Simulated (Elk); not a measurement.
# MgO (Periclase): optical spectra by all-electron TDDFT kernels and BSE, part 2 of 2

Can a cheap TDDFT kernel stand in for the Bethe-Salpeter equation in MgO (Periclase)?

Elk 11.2.3 (patched build); PBE with a scissors shift, linear response and BSE, all-electron APW+lo. Known limits of the many-body steps: not at the basis limit; coarse k mesh; bindings not settled in the k mesh.

So far. Step 7 (Bootstrap kernel): ε(0) = 3.49, tallest peak 8.19 at 9.17 eV. Step 8 (Adiabatic LDA kernel): ε(0) = 2.87, tallest peak 6.98 at 13.07 eV.

The database entry behind the starting cell differs from later determinations by our own check (about 0.1 % long), so it need not match the best structure at ambient conditions.

## 10. BSE

Level of this step: Bethe-Salpeter equation on PBE with a scissors shift, all-electron APW+lo (Elk).

Light makes an electron and a hole together. The Bethe-Salpeter equation adds their screened attraction and their exchange, in a window of bands around the gap.

Input file elk.in:

```
tasks
  185
  186
  187

xctype
  20

rgkmax
  8.5

gmaxvr
  18.0

lmaxapw
  10

lmaxo
  8

nxlo
  2

lorbcnd
  .true.

autolinengy
  .true.

tshift
  .false.

ngridk
  4 4 4

vkloff
  0.05 0.15 0.25

nempty
  10

swidth
  0.00551

scissor
  0.08568

gmaxrf
  2.5

wplot
  320 100 0
  0.0 0.5891

optcomp
  1 1
  2 2
  3 3

nvbse
  3

ncbse
  3

sppath
  './'

avec
  -0.0000000000 3.9844875338 3.9844875338
  3.9844875338 0.0000000000 3.9844875338
  3.9844875338 3.9844875338 0.0000000000

atoms
  2
  'Mg.in'
  1
  0.0000000000 0.0000000000 0.0000000000
  'O.in'
  1
  0.5000000000 0.5000000000 0.5000000000
```

The run is started by

```bash
> OMP_NUM_THREADS=8 elk > log
```

Numbers of over 12 decimals in the logs are rounded to 6 here.

The log of the run:

```text
┌─────────────────────────────────┐
│ Elk code version 11.2.3 started │
└─────────────────────────────────┘

Info(readinput): the functional depends on the density's gradient
 muffin-tin radial points multiplied by    2.00000
 (not where nrmtscf is given)

┌────────────────────┐
│ Current task : 185 │
└────────────────────┘
Info(checkmt): changed muffin-tin radius of species 1 (Mg) from   2.2000 to   2.1640
Info(checkmt): changed muffin-tin radius of species 2 (O) from   1.8000 to   1.7705

Info(writehmlbse): setting up BSE Hamiltonian matrix
Info(hmlxbse): 1 of 64 k-points
Info(hmlxbse): 2 of 64 k-points
[... further progress lines ...]

Info(writehmlbse): BSE Hamiltonian matrix written to HMLBSE.OUT

┌────────────────────┐
│ Current task : 186 │
└────────────────────┘
Info(writeevbse): diagonalising the BSE Hamiltonian matrix

Info(writeevbse):
 BSE eigenvectors and eigenvalues written to EVBSE.OUT
 BSE eigenvalues written to EIGVAL_BSE.OUT

┌────────────────────┐
│ Current task : 187 │
└────────────────────┘

Info(dielectric_bse):
 dielectric tensor written to EPSILON_BSE_ij.OUT
 for components
  i = 1, j = 1
  i = 2, j = 2
  i = 3, j = 3

┌──────────────────┐
│ Elk code stopped │
└──────────────────┘
```

It took 12 s on 8 threads of Arm Neoverse V1, shared host; peak memory 0.12 GiB; 95 s of CPU time.

ε(0) = 3.07, tallest peak 8.28 at 7.91 eV; lowest state 6.029 eV.

The ε₂, BSE has structure finer than the step of the table below, so its rows give means over 0.5 eV, whole bins alone (the curve runs from 0 to 16.0 eV). Peaks (eV: height): 6.06: 5.56, 7.91: 8.28, 8.72: 5.26, 9.72: 4.76, 11.32: 7.91, 15.13: 3.12.

Broadening 0.15 eV; scissors 2.33 eV from TB09; shifted mesh; transition window only; mean of xx, yy and zz. Limits: finite bands, cutoff and mesh; coarse k mesh; exciton not shown settled in the k mesh. Table of ε₂, BSE by photon energy; means over each step:

photon energy (eV), ε₂, BSE and a bar:
```
      0.5       0.00 
      1.0       0.01 
      1.5       0.01 
      2.0       0.02 
      2.5       0.02 
      3.0       0.03 
      3.5       0.05 
      4.0       0.07 
      4.5       0.10 
      5.0       0.19 #
      5.5       0.58 ###
      6.0       3.81 ##################
      6.5       1.38 ######
      7.0       0.56 ###
      7.5       1.65 ########
      8.0       6.51 ##############################
      8.5       4.86 ######################
      9.0       3.09 ##############
      9.5       2.91 #############
     10.0       2.79 #############
     10.5       2.40 ###########
     11.0       4.60 #####################
     11.5       5.77 ###########################
     12.0       2.37 ###########
     12.5       1.57 #######
     13.0       1.94 #########
     13.5       1.78 ########
     14.0       1.76 ########
     14.5       2.10 ##########
     15.0       2.78 #############
     15.5       2.42 ###########
```

## 11. BSE, triplet (no exchange term)

elk.in: that of step 10 with these lines changed.

```diff
@@ -65,2 +65,5 @@
 
+hxbse
+  .false.
+
 sppath
```

The run is started by

```bash
> OMP_NUM_THREADS=8 elk > log
```

The log of the run:

```text
┌─────────────────────────────────┐
│ Elk code version 11.2.3 started │
└─────────────────────────────────┘

Info(readinput): the functional depends on the density's gradient
 muffin-tin radial points multiplied by    2.00000
 (not where nrmtscf is given)

┌────────────────────┐
│ Current task : 185 │
└────────────────────┘
Info(checkmt): changed muffin-tin radius of species 1 (Mg) from   2.2000 to   2.1640
Info(checkmt): changed muffin-tin radius of species 2 (O) from   1.8000 to   1.7705

Info(writehmlbse): setting up BSE Hamiltonian matrix
Info(hmldbse): 1 of 64 k-points
Info(hmldbse): 7 of 64 k-points
[... further progress lines ...]

Info(writehmlbse): BSE Hamiltonian matrix written to HMLBSE.OUT

┌────────────────────┐
│ Current task : 186 │
└────────────────────┘
Info(writeevbse): diagonalising the BSE Hamiltonian matrix

Info(writeevbse):
 BSE eigenvectors and eigenvalues written to EVBSE.OUT
 BSE eigenvalues written to EIGVAL_BSE.OUT

┌────────────────────┐
│ Current task : 187 │
└────────────────────┘

Info(dielectric_bse):
 dielectric tensor written to EPSILON_BSE_ij.OUT
 for components
  i = 1, j = 1
  i = 2, j = 2
  i = 3, j = 3

┌──────────────────┐
│ Elk code stopped │
└──────────────────┘
```

It took 8.1 s on 8 threads; peak memory 0.11 GiB.

The lowest triplet lies at 5.948 eV; without spin-orbit coupling triplets are dark, so no spectrum is read.

## 12. BSE, no direct term

elk.in: that of step 11 with these lines changed.

```diff
@@ -65,3 +65,3 @@
 
-hxbse
+hdbse
   .false.
```

The run is started by

```bash
> OMP_NUM_THREADS=8 elk > log
```

The log of the run:

```text
┌─────────────────────────────────┐
│ Elk code version 11.2.3 started │
└─────────────────────────────────┘

Info(readinput): the functional depends on the density's gradient
 muffin-tin radial points multiplied by    2.00000
 (not where nrmtscf is given)

┌────────────────────┐
│ Current task : 185 │
└────────────────────┘
Info(checkmt): changed muffin-tin radius of species 1 (Mg) from   2.2000 to   2.1640
Info(checkmt): changed muffin-tin radius of species 2 (O) from   1.8000 to   1.7705

Info(writehmlbse): setting up BSE Hamiltonian matrix
Info(hmlxbse): 1 of 64 k-points
Info(hmlxbse): 2 of 64 k-points
[... further progress lines ...]

Info(writehmlbse): BSE Hamiltonian matrix written to HMLBSE.OUT

┌────────────────────┐
│ Current task : 186 │
└────────────────────┘
Info(writeevbse): diagonalising the BSE Hamiltonian matrix

Info(writeevbse):
 BSE eigenvectors and eigenvalues written to EVBSE.OUT
 BSE eigenvalues written to EIGVAL_BSE.OUT

┌────────────────────┐
│ Current task : 187 │
└────────────────────┘

Info(dielectric_bse):
 dielectric tensor written to EPSILON_BSE_ij.OUT
 for components
  i = 1, j = 1
  i = 2, j = 2
  i = 3, j = 3

┌──────────────────┐
│ Elk code stopped │
└──────────────────┘
```

Elapsed: 4.8 s, on 8 threads; peak memory 0.12 GiB; 39 s of CPU time.

ε(0) = 2.55, tallest peak 7.54 at 13.33 eV; lowest state 7.292 eV.

## 13. BSE, fewer transitions

elk.in: that of step 12 with these lines changed.

```diff
@@ -60,9 +60,6 @@
 nvbse
-  3
+  2
 
 ncbse
-  3
-
-hdbse
-  .false.
+  2
```

The run is started by

```bash
> OMP_NUM_THREADS=8 elk > log
```

The log of the run:

```text
┌─────────────────────────────────┐
│ Elk code version 11.2.3 started │
└─────────────────────────────────┘

Info(readinput): the functional depends on the density's gradient
 muffin-tin radial points multiplied by    2.00000
 (not where nrmtscf is given)

┌────────────────────┐
│ Current task : 185 │
└────────────────────┘
Info(checkmt): changed muffin-tin radius of species 1 (Mg) from   2.2000 to   2.1640
Info(checkmt): changed muffin-tin radius of species 2 (O) from   1.8000 to   1.7705

Info(writehmlbse): setting up BSE Hamiltonian matrix
Info(hmlxbse): 1 of 64 k-points
Info(hmlxbse): 5 of 64 k-points
[... further progress lines ...]

Info(writehmlbse): BSE Hamiltonian matrix written to HMLBSE.OUT

┌────────────────────┐
│ Current task : 186 │
└────────────────────┘
Info(writeevbse): diagonalising the BSE Hamiltonian matrix

Info(writeevbse):
 BSE eigenvectors and eigenvalues written to EVBSE.OUT
 BSE eigenvalues written to EIGVAL_BSE.OUT

┌────────────────────┐
│ Current task : 187 │
└────────────────────┘

Info(dielectric_bse):
 dielectric tensor written to EPSILON_BSE_ij.OUT
 for components
  i = 1, j = 1
  i = 2, j = 2
  i = 3, j = 3

┌──────────────────┐
│ Elk code stopped │
└──────────────────┘
```

It took 9 s on 8 threads; peak memory 0.11 GiB; 71 s of CPU time.

ε(0) = 2.56, tallest peak 8.28 at 7.97 eV; lowest state 6.042 eV.

## 14. BSE, beyond Tamm-Dancoff

elk.in: that of step 13 with these lines changed.

```diff
@@ -60,6 +60,9 @@
 nvbse
-  2
+  3
 
 ncbse
-  2
+  3
+
+bsefull
+  .true.
```

The run is started by

```bash
> OMP_NUM_THREADS=8 elk > log
```

The log of the run:

```text
┌─────────────────────────────────┐
│ Elk code version 11.2.3 started │
└─────────────────────────────────┘

Info(readinput): the functional depends on the density's gradient
 muffin-tin radial points multiplied by    2.00000
 (not where nrmtscf is given)

┌────────────────────┐
│ Current task : 185 │
└────────────────────┘
Info(checkmt): changed muffin-tin radius of species 1 (Mg) from   2.2000 to   2.1640
Info(checkmt): changed muffin-tin radius of species 2 (O) from   1.8000 to   1.7705

Info(writehmlbse): setting up BSE Hamiltonian matrix
Info(hmlxbse): 1 of 64 k-points
Info(hmlxbse): 6 of 64 k-points
[... further progress lines ...]

Info(writehmlbse): BSE Hamiltonian matrix written to HMLBSE.OUT

┌────────────────────┐
│ Current task : 186 │
└────────────────────┘
Info(writeevbse): diagonalising the BSE Hamiltonian matrix

Info(writeevbse):
 BSE eigenvectors and eigenvalues written to EVBSE.OUT
 BSE eigenvalues written to EIGVAL_BSE.OUT

┌────────────────────┐
│ Current task : 187 │
└────────────────────┘

Info(dielectric_bse):
 dielectric tensor written to EPSILON_BSE_ij.OUT
 for components
  i = 1, j = 1
  i = 2, j = 2
  i = 3, j = 3

┌──────────────────┐
│ Elk code stopped │
└──────────────────┘
```

It took 24 s on 8 threads; peak memory 0.15 GiB; 2.3 min of CPU time.

ε(0) = 3.07, tallest peak 8.30 at 7.91 eV; lowest state 6.028 eV.

## 15. The spectra together

All on the shifted 4×4×4 mesh, broadened by 0.15 eV. Times are wall times on 8 threads of Arm Neoverse V1, shared host, good to a factor of about two. BSE times leave out the screening step.

| level | ε(0) | tallest peak (eV) | height | lowest state (eV) | binding (eV) | time |
| --- | --- | --- | --- | --- | --- | --- |
| independent particles | 2.93 | 13.02 | 7.42 | - | - | 0.88 s |
| RPA with local fields | 2.84 | 13.07 | 6.78 | - | - | 1.4 s |
| bootstrap kernel | 3.49 | 9.17 | 8.19 | - | - | 1.4 s |
| adiabatic LDA kernel | 2.87 | 13.07 | 6.98 | - | - | 1.9 s |
| BSE | 3.07 | 7.91 | 8.28 | 6.029 | 1.236 | 12 s |
| BSE, triplet (no exchange term) | - | - | - | 5.948 | 1.318 | 8.1 s |
| BSE, no direct term | 2.55 | 13.33 | 7.54 | 7.292 | -0.026 | 4.8 s |
| BSE, fewer transitions | 2.56 | 7.97 | 8.28 | 6.042 | 1.224 | 9 s |
| BSE, beyond Tamm-Dancoff | 3.07 | 7.91 | 8.30 | 6.028 | 1.238 | 24 s |

## 16. Results

| Property | Result |
| --- | --- |
| PBE gap | 4.70 eV |
| TB09 gap | 7.03 eV (loop not fully converged; the shift rests on it) |
| lowest exciton, BSE | 6.03 eV (not settled in the k mesh) |
| kernel nearest to BSE | bootstrap kernel |

In words: Judged by the weight under ε₂ up to 1 eV above the direct gap, bootstrap kernel comes nearest to BSE (51 % of it); the others hold 21 % (RPA with local fields), 21 % (adiabatic LDA kernel) and 21 % (independent particles). BSE puts the lowest exciton at 6.03 eV, 1.24 eV under the least direct gap on this mesh; one mesh cell's Coulomb term is 1.36 eV, so the binding is not shown settled. Local fields lower ε(0) from 2.93 to 2.84. BSE gives 3.07 from its narrow window of bands, against 2.55 without the direct term. No kernel puts its tallest peak under the direct gap; smaller peaks under it are not judged by this test. The variant «triplet (no exchange term)» moves the lowest state by −0.081 eV. The variant «no direct term» moves the lowest state by +1.262 eV. The variant «fewer transitions» moves the lowest state by +0.013 eV. The variant «beyond Tamm-Dancoff» moves the lowest state by −0.001 eV. The mesh is coarse, so peak shapes are jagged and only trends between levels carry over. The shifted mesh breaks the symmetry, so axes that should agree can differ.

[Paths, hosts, dates, memory and timing lines, banners, echoed tables and standing remarks are left out of the program output.]

[Logs are printed without paths, hosts, clocks, repeated set-up lines and the standing remarks that a program may print on its own settings, such as how far it seeks lower states.]

[Runs of the session that timed out or met a known fault of the program may be left out.]

[Hosts, paths, dates, database ids (printed as entryN), source tags and the programs' standing remarks are cut or masked in the printed files.]
